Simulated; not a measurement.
## TaN (P-62m): optical mode 4 E' against strain, fitted and tested on a withheld row

System: TaN (P-62m), 3 N and 3 Ta in the cell. From the study “TaN (P-62m) under uniaxial strain along c”.

Method: DFT PBEsol, scalar-relativistic, plane waves, PAW; PAW set soft_1. Settings shared by all rows: cutoff 420 eV, 9×9×12 k-mesh. These are harmonic frequencies at zero temperature: anharmonic shifts, linewidths and thermal expansion are left out. Spin-orbit coupling is left out, which can matter for the heavy elements here. The PAW files were made for PBE; the program adapts parts of them to the functional of the run, but their partial waves stay those of PBE, an approximation that was not tested in this session. Only the zone centre was solved, so an instability at another wavevector cannot show here.

Optical modes are counted from below at rest and tracked from member to member by their patterns, and modes that stay within 0.3 cm⁻¹ of each other stand once; labels, where given, are those at rest; the edges not held and the atoms are relaxed in each cell; all runs use 9×9×12 k points and Methfessel-Paxton smearing of 0.2 eV.

The table, with one value held back:

| strain (%) | optical mode 4 E' (cm⁻¹) |
| --- | --- |
| -4 | 234.03 |
| -3 | 233.28 |
| -2 | 232.54 |
| -1 | 231.80 |
| 0 | 231.15 |
| 1 | 230.42 |
| 2 | ? |
| 3 | 227.47 |
| 4 | 225.09 |

Q: Fit the rows given and predict the optical mode 4 E' at strain = 2 %.

**Law.** A mode that keeps its pattern shifts smoothly with strain, linearly at first; a cubic holds the slope and its change. In symbols, ω = c0 + c1 x + c2 x² + c3 x³, x in %, with optical mode 4 E' in cm⁻¹.

**Fit.** Least squares on 8 rows gives c0 = 231.221, c1 = -0.74678, c2 = -0.10123 and c3 = -0.023408.

| strain (%) | computed | fit | computed − fit |
| --- | --- | --- | --- |
| -4 | 234.03 | 234.087 | -0.057 |
| -3 | 233.28 | 233.182 | 0.098 |
| -2 | 232.54 | 232.497 | 0.043 |
| -1 | 231.80 | 231.890 | -0.090 |
| 0 | 231.15 | 231.221 | -0.071 |
| 1 | 230.42 | 230.350 | 0.070 |
| 3 | 227.47 | 227.438 | 0.032 |
| 4 | 225.09 | 225.116 | -0.026 |

At zero strain the mode shifts by -0.747 cm⁻¹, or -0.323 %, for each percent of strain.

**Prediction.** At strain = 2 % the law predicts 229.135 cm⁻¹. The computed value is 229.26 cm⁻¹, 0.125 above the prediction (0.1 % of it). The row lies between fitted rows, so this is an interpolation. The miss is 1.9 times the rms residual of the fit, 0.066.

Measured cost of this study's runs, whether or not they are used above (PBEsol, TaN, 6 atoms, k-mesh 9×9×12, cutoff 420 eV), all on 8 threads of Arm Neoverse V2, shared host:

| run | runs | wall time |
| --- | --- | --- |
| cell relaxation | 10 | 8.7 to 31 s each |
| DFPT phonons | 9 | 63 to 67 s each |

[Hosts, paths, dates, database ids (printed as entryN), source tags and the programs' standing remarks are cut or masked in the printed files.]
